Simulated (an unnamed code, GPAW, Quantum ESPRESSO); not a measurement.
# The valence band of TlCl as photoemission sees it, part 2 of 7

Wanted: projected DOS of TlCl, weighted into photoemission and X-ray emission spectra, at several levels of theory.

unnamed code, Quantum ESPRESSO 7.5 and GPAW 26.7.0; DFT, PBE, plane-wave PAW, default files, scalar-relativistic (the session's first sound run).

So far, pressure (GPa): step 2 (the base run) 1.29.

The database entry behind the starting cell differs from later determinations by our own check (0.1 to 0.3 % short, probably kX units), so it need not match the best structure at ambient conditions.

### 3. With spin–orbit coupling

This step: DFT, PBE, plane-wave PAW, default files, with spin-orbit coupling (unnamed code).

Spin–orbit coupling splits and shifts levels of heavy atoms, so the bands are solved again with spinors.

input.yaml reads:

```yaml
crystal:
  lattice:
    - [3.834, 0.0, 0.0]
    - [0.0, 3.834, 0.0]
    - [0.0, 0.0, 3.834]
  atoms:
    - { symbol: Tl, position: [0.0, 0.0, 0.0] }
    - { symbol: Cl, position: [0.5, 0.5, 0.5] }
kpoints:
  mp_grid: { grid: [8, 8, 8] }
  band_path:
    path:
      - [[0.0, 0.0, 0.0], [0.0, 0.5, 0.0], [0.5, 0.5, 0.0], [0.0, 0.0, 0.0], [0.5, 0.5, 0.5], [0.0, 0.5, 0.0]]
      - [[0.5, 0.5, 0.5], [0.5, 0.5, 0.0]]
    npoints: 15
scf:
  occupations: { method: fermi_dirac, width: 0.02 }
  n_extra_bands: 16
hamiltonian:
  xc: pbe
  pseudopotentials: { kind: paw_fr }
output:
  forces: true
  stress: true
  dos:
    projected: true
    de: 0.05
    e_range: [-28, 12]
    nscf_kmesh: { grid: [12, 12, 12] }
    method: { smearing: { sigma: 0.08, scheme: gaussian } }
  fatbands: true
magnetization:
  noncollinear: true
  spin_orbit: true
```

Started as:

```bash
> dft run input.yaml --threads 4 --pin off --max-ram 8192MiB --backend cpu --events-out ev --progress --plain --runs-dir out
```

Numbers of over 12 decimals in the logs are rounded to 6 here.

Log:

```text
[...]
non-collinear run that drives no moment, with spin-orbit: no starting moment large enough to seed its density (crystal.atoms[].spin), no starting occupations that ask for one, no magnetisation constraint and no magnetic field, so the semilocal B_xc is pinned to zero
Crystal: 2 atoms, lattice volume = 56.358 Å³
Basis set: ecut = 420 eV, 1141 PW (Γ), exchange–correlation on 54×54×54 points (8 copies of the dense FFT grid, shifted against one another)
Bands: 36, of which v1, the nominal top of the filled ones, is band 20 counted from 1 (19 counted from 0)
Symmetry: 48 space group operations + 48 with time reversal
[...]
k-points: 35 of 512
Projection manifold: j_resolved (fully-relativistic pseudo-atomic orbitals)
[...]
SCF iter   1: F=—  HF=-12561.861648 eV  |F-HF|=—  |Δ(HF+E_count)|=         —  Δρ=4.17e-2  dr2=1.78e0  dr2_m=0.00e0 (ungated)  ethr=3.10e-3  |M|=0.00e0 ∫|m|=0.00e0 μB  |m|>n=0.0e0 m-floor=0.0e0 τ_xc=0.0e0  β_m=0.30  ⟨swp⟩=7.1  Hψ=3218  notcnv=0  defer=136
[...]
SCF iter   7: F=-12561.262077 eV  HF=-12561.262077 eV  |F-HF|=6.55e-11  |Δ(HF+E_count)|=   5.96e-8  Δρ=1.76e-6  dr2=2.29e-9  dr2_m=0.00e0 (ungated)  ethr=5.00e-10  |M|=0.00e0 ∫|m|=0.00e0 μB  |m|>n=0.0e0 m-floor=0.0e0 τ_xc=0.0e0  ⟨swp⟩=12.0  Hψ=3656  notcnv=0
SCF 1 converged in 7 iterations: F = -12561.262077 eV  dr2 = 2.29e-9
[...]
NSCF: frozen V_eff on 92 k-points
[...]
SCF converged after 7 iterations
Magnetization: |M| = 0.0000 μB,  M = (+0.0000, +0.0000, +0.0000) μB
Absolute magnetization: 0.0000 μB (∫|m|)
  site 0: m = (+0.0000, +0.0000, +0.0000) μB, |m| = 0.0000 μB  (R = 1.37 Å)
  site 1: m = (+0.0000, +0.0000, +0.0000) μB, |m| = 0.0000 μB  (R = 1.37 Å)
Free energy (F): -12561.262077 eV
[...]
Internal energy: -12561.262077 eV  (E = F + TS)
E sigma→0 (E₀):  -12561.262077 eV
Fermi energy:    6.018816 eV
[...]
--- Stress (GPa, compression-positive) ---
        1.108623       0.000000       0.000000
        0.000000       1.108623       0.000000
        0.000000       0.000000       1.108623
  P = ⅓ Tr σ = 1.1086 GPa (11.086 kbar)
--- Band table (eV; the first three rows and the last of 35) ---
  k-point 0: bands = [... 16 lower, 3.7160, 3.7160, 3.7160, 3.7160, 11.4598, 11.4598, 13.0122, 13.0122, ... 12 higher]
  k-point 1: bands = [... 16 lower, 3.7743, 3.7743, 3.8255, 3.8255, 10.8257, 10.8257, 12.4403, 12.4403, ... 12 higher]
  k-point 2: bands = [... 16 lower, 3.9196, 3.9196, 4.1826, 4.1826, 9.3521, 9.3521, 11.7957, 11.7957, ... 12 higher]
  k-point 34: bands = [... 16 lower, 3.1923, 3.1923, 3.1923, 3.1923, 6.8084, 6.8084, 8.0971, 8.0971, ... 12 higher]
```

Wall time 16 s (4 threads of Arm Neoverse V2, shared host); peak memory 0.51 GiB; 60 s of CPU time.

Numbers from this step:

| Item | Value |
| --- | --- |
| free energy | -12561.2621 eV |
| Fermi energy | 6.019 eV |
| pressure | 1.109 GPa |
| gap on the k-mesh | 1.601 eV |
| gap on the path | 1.601 eV |
| least direct gap on the path | 1.900 eV |

Electronic bands along the path, in eV, zero at the valence-band maximum; v1 is the highest filled band, c1 the lowest empty one:

```csv
point,v4,v3,v2,v1,c1,c2,c3,c4
Γ,-1.49,-1.49,-1.49,-1.49,6.25,6.25,7.80,7.80
0.47 of the way,-1.31,-1.31,-1.09,-1.09,4.36,4.36,6.67,6.67
X,-1.07,-1.07,0.00,0.00,1.90,1.90,5.92,5.92
0.53 of the way,-1.16,-1.16,-1.08,-1.08,3.36,3.36,5.27,5.27
M,-2.98,-2.98,-1.08,-1.08,4.21,4.21,5.22,5.22
0.47 of the way,-1.20,-1.20,-0.52,-0.52,3.69,3.69,5.44,5.44
Γ,-1.49,-1.49,-1.49,-1.49,6.25,6.25,7.80,7.80
0.47 of the way,-1.92,-1.92,-0.53,-0.53,4.10,4.10,5.44,5.44
R,-2.02,-2.02,-2.02,-2.02,1.60,1.60,2.89,2.89
0.53 of the way,-1.57,-1.57,-1.17,-1.17,3.25,3.25,4.36,4.36
X,-1.07,-1.07,0.00,0.00,1.90,1.90,5.92,5.92
jump to R,-2.02,-2.02,-2.02,-2.02,1.60,1.60,2.89,2.89
0.47 of the way,-2.52,-2.52,-1.64,-1.64,2.83,2.83,3.88,3.88
M,-2.98,-2.98,-1.08,-1.08,4.21,4.21,5.22,5.22
```

Of the projections kept (Tl s, Tl p, Tl d, Cl s, Cl p, not projected), the largest for each band there; the rest of the weight can lie on other orbitals:

```csv
point,v4,v3,v2,v1,c1,c2,c3,c4
Γ,Cl p 0.94,Cl p 0.94,Cl p 0.94,Cl p 0.94,Tl p 0.91,Tl p 0.91,not projected 1.00,not projected 1.00
X,Cl p 0.99,Cl p 0.99,Cl p 0.66,Cl p 0.66,Tl p 0.84,Tl p 0.84,Tl p 0.93,Tl p 0.93
M,Cl p 0.74,Cl p 0.74,Cl p 1.00,Cl p 1.00,Tl p 0.71,Tl p 0.71,Tl p 0.73,Tl p 0.73
Γ,Cl p 0.94,Cl p 0.94,Cl p 0.94,Cl p 0.94,Tl p 0.91,Tl p 0.91,not projected 1.00,not projected 1.00
R,Cl p 0.98,Cl p 0.98,Cl p 0.98,Cl p 0.98,Tl p 0.99,Tl p 0.99,Tl p 0.99,Tl p 0.99
X,Cl p 0.99,Cl p 0.99,Cl p 0.66,Cl p 0.66,Tl p 0.84,Tl p 0.84,Tl p 0.93,Tl p 0.93
```

Side by side:

```csv
quantity,this run,base run,difference
gap on the path (eV),1.6012,2.0752,-0.474
least direct gap on the path (eV),1.8997,2.0752,-0.176
gap on the k-mesh (eV),1.6012,2.0752,-0.474
```

One result that differs is the gap on the path, 1.60 eV against 2.08 eV.

### 4. With PBEsol

This step: DFT, PBEsol, plane-wave PAW, default files, scalar-relativistic (unnamed code).

The run is repeated with PBEsol on the same cell, to see how much the levels hang on the functional.

input.yaml, the sections that differ from step 3:

```yaml
scf:
  occupations: { method: fermi_dirac, width: 0.02 }
  n_extra_bands: 8
hamiltonian:
  xc: pbesol
  pseudopotentials: { kind: paw }
output:
  forces: true
  stress: true
  dos:
    projected: true
    de: 0.05
    e_range: [-28, 12]
    nscf_kmesh: { grid: [12, 12, 12] }
  fatbands: true
# crystal, kpoints: as in step 3
# magnetization: removed
```

Log:

```text
[...]
Crystal: 2 atoms, lattice volume = 56.358 Å³
Basis set: ecut = 420 eV, 1141 PW (Γ), exchange–correlation on 54×54×54 points (8 copies of the dense FFT grid, shifted against one another)
Bands: 18, of which v1, the nominal top of the filled ones, is band 10 counted from 1 (9 counted from 0)
Symmetry: 48 space group operations
[...]
k-points: 35 of 512
[...]
SCF iter   1: F=—  HF=-12358.322479 eV  |F-HF|=—  |Δ(HF+E_count)|=         —  Δρ=4.65e-3  dr2=2.17e-2  ethr=1.77e-3  ⟨swp⟩=7.3  Hψ=3419  notcnv=0  defer=1
[...]
SCF iter   6: F=-12358.314810 eV  HF=-12358.314810 eV  |F-HF|=8.19e-11  |Δ(HF+E_count)|=   1.18e-7  Δρ=1.87e-6  dr2=1.27e-9  ethr=4.50e-10  ⟨swp⟩=6.4  Hψ=2769  notcnv=0
SCF 1 converged in 6 iterations: F = -12358.314810 eV  dr2 = 1.27e-9
[...]
SCF converged after 6 iterations
Free energy (F): -12358.314810 eV
[...]
Internal energy: -12358.314810 eV  (E = F + TS)
E sigma→0 (E₀):  -12358.314810 eV
Fermi energy:    6.062620 eV
[...]
--- Stress (GPa, compression-positive) ---
       -1.346931       0.000000       0.000000
        0.000000      -1.346931       0.000000
        0.000000       0.000000      -1.346931
  P = ⅓ Tr σ = -1.3469 GPa (-13.469 kbar)
--- Band table (eV; the first three rows and the last of 35) ---
  k-point 0: bands = [... 6 lower, 0.4715, 3.5509, 3.5509, 3.5509, 12.7127, 12.7127, 12.8405, 12.8405, ... 4 higher]
  k-point 1: bands = [... 6 lower, 0.3291, 3.6118, 3.6118, 3.6754, 11.2281, 12.6499, 12.6499, 12.8069, ... 4 higher]
  k-point 2: bands = [... 6 lower, 0.0032, 3.7642, 3.7642, 4.0503, 9.4226, 12.1910, 12.1910, 13.0743, ... 4 higher]
  k-point 34: bands = [... 6 lower, 2.9091, 3.0511, 3.0511, 3.0511, 7.4985, 7.4985, 7.4985, 17.7438, ... 4 higher]
```

The job ended after 1.8 s (4 threads; peak memory 0.32 GiB; 6.2 s of CPU time).

Numbers from this step:

| Item | Value |
| --- | --- |
| free energy | -12358.3148 eV |
| Fermi energy | 6.063 eV |
| pressure | -1.347 GPa |
| gap on the k-mesh | 1.933 eV |
| share of occupied states in no projected shell | 0.0015 of the occupied states in the window |
| gap on the path | 1.933 eV |
| least direct gap on the path | 1.933 eV |

The electronic bands at the labelled points (eV, zero at the valence-band maximum; v1 is the highest filled band, c1 the lowest empty one):

```csv
point,v4,v3,v2,v1,c1,c2,c3
Γ,-4.62,-1.54,-1.54,-1.54,7.62,7.62,7.74
0.47 of the way,-5.05,-1.35,-1.35,-1.11,4.56,7.16,7.16
X,-5.52,-1.10,-1.10,0.00,1.93,6.46,6.46
0.53 of the way,-4.86,-2.35,-1.16,-1.08,3.51,5.28,7.27
M,-3.42,-3.05,-3.05,-1.06,4.80,4.80,8.21
0.47 of the way,-4.93,-2.41,-1.18,-0.52,3.88,5.42,7.20
Γ,-4.62,-1.54,-1.54,-1.54,7.62,7.62,7.74
0.47 of the way,-4.75,-1.97,-1.97,-0.52,4.95,4.95,5.20
R,-2.19,-2.04,-2.04,-2.04,2.40,2.40,2.40
0.53 of the way,-4.51,-2.19,-1.57,-1.19,3.60,4.10,6.47
X,-5.52,-1.10,-1.10,0.00,1.93,6.46,6.46
jump to R,-2.19,-2.04,-2.04,-2.04,2.40,2.40,2.40
0.47 of the way,-2.88,-2.56,-2.56,-1.64,3.44,3.44,4.46
M,-3.42,-3.05,-3.05,-1.06,4.80,4.80,8.21
```

Of the projections kept (Tl s, Tl p, Tl d, Cl s, Cl p, not projected), the largest for each band there; the rest of the weight can lie on other orbitals:

```csv
point,v4,v3,v2,v1,c1,c2,c3
Γ,Tl s 0.91,Cl p 0.93,Cl p 0.93,Cl p 0.93,not projected 1.00,not projected 1.00,Tl p 0.92
X,Tl s 0.66,Cl p 0.99,Cl p 0.99,Cl p 0.67,Tl p 0.82,Tl p 0.92,Tl p 0.92
M,Tl s 0.99,Cl p 0.72,Cl p 0.72,Cl p 1.00,Tl p 0.71,Tl p 0.71,not projected 1.00
Γ,Tl s 0.91,Cl p 0.93,Cl p 0.93,Cl p 0.93,not projected 1.00,not projected 1.00,Tl p 0.92
R,Tl s 1.00,Cl p 0.97,Cl p 0.97,Cl p 0.97,Tl p 0.99,Tl p 0.99,Tl p 0.99
X,Tl s 0.66,Cl p 0.99,Cl p 0.99,Cl p 0.67,Tl p 0.82,Tl p 0.92,Tl p 0.92
```

The electronic bands as a text plot (rows in eV, shown from -8.0 to 7.9 only):

```
    7.6 |+++        ++    ++  ++++++                           +
    6.9 |   +++   ++        ++                       ++++
    6.3 | +    ++++           +++   ++              +   ++    +
    5.6 |  +       ++       ++ +     +++ +         +  ++
    4.9 |            +++++++  +        ++ +       +          +  +
    4.3 |   +        ++  ++  +           + +        ++      + ++
    3.6 |    +      +      ++             + +    +++++       +
    3.0 |     +    +                       +++  +++   +    ++
    2.3 |      + ++                          ++++      ++ +
    1.6 |       +                                        +
    1.0 |
    0.3 |       *                                        *
   -0.4 |     ** ***        **       ****             ***
   -1.0 |  **********************   *    **         ******    ***
   -1.7 |***      ** *    *   ***********  ***  ********  ****
   -2.4 |           ***  *  **           *************    ****
   -3.0 |             ******                *    *          *****
   -3.7 |              ***                **      **            *
   -4.3 |*           **   *      ***     *          *
   -5.0 | ****     **      ******   *****            ***
   -5.7 |     *****                                     **
   -6.3 |
   -7.0 |
   -7.7 |
         Γ      X      M          Γ            R        X|R     M
```

The DOS has structure finer than the step of the table below, so its rows give means over 1 eV, whole bins alone (the curve runs from -15.3 to 12.9 eV). Peaks (eV: height): total -13.5: 8.31, -9.8: 48.2; Tl 5d -9.8: 47.8; Cl 3p -5.0: 0.619, -2.3: 2.37, -1.2: 3.97, -0.5: 1.92; Tl 6s -5.0: 1.94, -0.5: 0.605; Tl 6p -13.5: 0.725, -2.3: 0.466, 3.8: 1.70, 6.8: 2.24.

The DOS by E, zero at the valence-band maximum; means over each step; values in states/eV/cell:

```csv
E (eV),total,Tl 5d,Cl 3p,Tl 6s,Tl 6p,Cl 3s
-14,0.785,0.00414,4.0e-4,0.0104,0.0822,0.688
-13,1.21,0.0142,3.9e-4,0.00166,0.0771,1.12
-12,0,0,0,0,0,0
-11,0,0,0,0,0,0
-10,9.97,9.91,0.0258,0.00549,0.0106,0.0193
-9,0.0270,0.0269,0,0,1.3e-5,0
-8,0,0,0,0,0,0
-7,0,0,0,0,0,0
-6,0.00682,9.4e-5,0.00214,0.00443,1.3e-4,2.3e-5
-5,1.30,0.00739,0.309,0.832,0.120,0.0339
-4,0.549,0.00250,0.138,0.322,0.0823,0.00286
-3,0.595,0.00229,0.377,0.0927,0.119,0.00188
-2,2.61,0.0145,2.12,0.179,0.278,0.0108
-1,2.59,0.00808,2.18,0.321,0.0641,0.00454
0,0.344,4.2e-4,0.247,0.0877,0.00640,0.00132
1,0,0,0,0,0,0
2,0.0426,0,0.00260,8.0e-4,0.0332,0.00488
3,0.711,0.00101,0.0720,0.0131,0.569,0.0335
4,1.66,0.00273,0.221,0.0406,1.27,0.0527
5,1.12,0.00186,0.138,0.0287,0.894,0.00946
6,1.02,0.00138,0.0727,0.0283,0.841,0.00595
7,1.35,6.5e-4,0.0538,0.0208,1.17,0.00283
8,0.234,0,0.00189,7.9e-4,0.0973,1.3e-4
9,1.24,0,0.00504,2.9e-4,0.0264,3.3e-4
10,0.667,0,0.00349,1.6e-4,0.0127,4.0e-4
11,1.53,1.0e-4,0.00663,9.0e-4,0.0190,9.8e-4
12,2.17,1.0e-4,0.00796,0.00476,0.0427,0.00155
```

This run's widths, added to any smearing of the DOS itself: Gaussian 0.2 eV, Lorentzian 0.2 eV plus 0.03 an eV of depth. The intensity by binding energy, zero at the valence-band maximum; values in % of the maximum within 13 eV:

```csv
binding energy (eV),21.2 eV,150 eV,1486.7 eV,8047.8 eV
-1,1.23,0.674,0.115,0.113
0,6.41,3.24,0.350,0.375
1,60.4,29.7,2.35,1.85
2,64.8,31.3,2.52,1.80
3,13.7,6.61,0.781,0.938
4,7.21,3.78,0.950,1.95
5,13.4,7.75,2.17,4.81
6,1.23,1.19,0.641,0.801
7,0.457,1.23,0.984,1.02
8,0.269,2.52,2.34,2.35
9,-,12.5,12.3,12.3
10,-,59.1,59.0,59.0
11,-,4.88,4.49,4.49
12,-,2.77,1.74,1.74
13,-,11.6,3.60,3.58
14,-,9.28,2.78,2.79
15,-,1.53,0.593,0.594
```

Maxima picked by a test of local sharpness, so broad peaks and shoulders can be missing; peaks within 0.45 eV of a curve's cut are left out. Valence peaks, by row:

```csv
photon energy (eV),binding energy (eV),height (% of the maximum within 13 eV),main shell,its share (%)
21.2,4.933,14,Cl 3p,81.33
21.2,1.333,100,Cl 3p,98.69
21.2,0.5835,42.62,Cl 3p,97.76
150,13.48,28.81,Cl 3s,97.42
150,9.733,100,Tl 5d,98.84
150,4.933,8.056,Cl 3p,68.94
150,1.333,48.83,Cl 3p,98.52
150,0.5835,21.1,Cl 3p,96.28
1487,13.43,8.136,Cl 3s,90.59
1487,9.733,100,Tl 5d,99.79
8048,13.48,8.113,Cl 3s,88.27
8048,9.733,100,Tl 5d,99.78
8048,4.933,5.034,Tl 6s,83.49
```

Spectra as before, but with a recipe of its own (widths, and in some runs the light), which changes peak heights and what is resolved: Gaussian 0.2 eV, Lorentzian 0.2 eV plus 0.03 times the binding energy, linear light, analyser at 0°, Fermi edge at 20 K; some photon energies differ too.

Side by side:

```csv
quantity,this run,base run,difference
gap on the path (eV),1.9329,2.0752,-0.142
least direct gap on the path (eV),1.9329,2.0752,-0.142
gap on the k-mesh (eV),1.9329,2.0752,-0.142
```

One result that differs is the gap on the path, 1.93 eV against 2.08 eV.

At this level the gap is 1.93 eV on the path.

### 5. A coarser DOS mesh

This step: DFT, PBE, plane-wave PAW, default files, scalar-relativistic (unnamed code).

A coarser mesh is cheaper; this run shows what it does to the DOS. The DOS is also smeared by Gaussians here, in place of tetrahedra.

input.yaml, the sections that differ from step 4:

```yaml
kpoints:
  mp_grid: { grid: [8, 8, 8] }
hamiltonian:
  xc: pbe
  pseudopotentials: { kind: paw }
output:
  forces: true
  stress: true
  dos:
    projected: true
    de: 0.05
    e_range: [-28, 12]
    nscf_kmesh: { grid: [6, 6, 6] }
    method: { smearing: { sigma: 0.1, scheme: gaussian } }
# crystal, scf: as in step 4
```

Log:

```text
[...]
Crystal: 2 atoms, lattice volume = 56.358 Å³
Basis set: ecut = 420 eV, 1141 PW (Γ), exchange–correlation on 54×54×54 points (8 copies of the dense FFT grid, shifted against one another)
Bands: 18, of which v1, the nominal top of the filled ones, is band 10 counted from 1 (9 counted from 0)
Symmetry: 48 space group operations
[...]
k-points: 35 of 512
[...]
SCF iter   1: F=—  HF=-12525.598557 eV  |F-HF|=—  |Δ(HF+E_count)|=         —  Δρ=4.19e-4  dr2=1.27e-4  ethr=1.77e-3  ⟨swp⟩=7.4  Hψ=3418  notcnv=0  defer=2
[...]
SCF iter   7: F=-12525.598580 eV  HF=-12525.598580 eV  |F-HF|=2.34e-8  |Δ(HF+E_count)|=   1.40e-7  Δρ=5.67e-6  dr2=3.00e-8  ethr=5.00e-10  ⟨swp⟩=6.8  Hψ=2944  notcnv=0
SCF 1 converged in 7 iterations: F = -12525.598580 eV  dr2 = 3.00e-8
[...]
SCF converged after 7 iterations
Free energy (F): -12525.598580 eV
[...]
Internal energy: -12525.598580 eV  (E = F + TS)
E sigma→0 (E₀):  -12525.598580 eV
Fermi energy:    6.254136 eV
[...]
--- Stress (GPa, compression-positive) ---
        1.287481       0.000000       0.000000
       -0.000000       1.287481       0.000000
        0.000000       0.000000       1.287481
  P = ⅓ Tr σ = 1.2875 GPa (12.875 kbar)
--- Band table (eV; the first three rows and the last of 35) ---
  k-point 0: bands = [... 6 lower, 0.6617, 3.6822, 3.6822, 3.6822, 13.0059, 13.0059, 13.0343, 13.0343, ... 4 higher]
  k-point 1: bands = [... 6 lower, 0.5186, 3.7414, 3.7414, 3.8113, 11.4571, 12.8461, 12.8461, 13.0999, ... 4 higher]
  k-point 2: bands = [... 6 lower, 0.1926, 3.8896, 3.8896, 4.1931, 9.6520, 12.3939, 12.3939, 13.3663, ... 4 higher]
  k-point 34: bands = [... 6 lower, 3.0663, 3.1923, 3.1923, 3.1923, 7.7492, 7.7492, 7.7492, 18.0489, ... 4 higher]
```

The job ended after 0.78 s (4 threads; peak memory 0.32 GiB).

This step gave:

- free energy: -12525.5986 eV
- Fermi energy: 6.254 eV
- pressure: 1.287 GPa
- gap on the k-mesh: 2.075 eV
- share of occupied states in no projected shell: 0.0014 of the occupied states in the window

The two runs compared:

```csv
quantity,this run,base run,difference
gap on the k-mesh (eV),2.0752,2.0752,2.7e-15
```

[end of part 2 of 7]

[Logs are printed without paths, hosts, clocks, repeated set-up lines and the standing remarks that a program may print on its own settings, such as how far it seeks lower states.]

[Hosts, paths, dates, database ids (printed as entryN), source tags and the programs' standing remarks are cut or masked in the printed files.]

[Maps of the electrostatic potential energy from the unnamed code leave out the sawtooth potential of an applied field or a dipole correction, so their vacuum need not be flat; work functions include it.]

[Peak lists hold at most the 14 tallest peaks of each spectrum; further lines can be left out.]
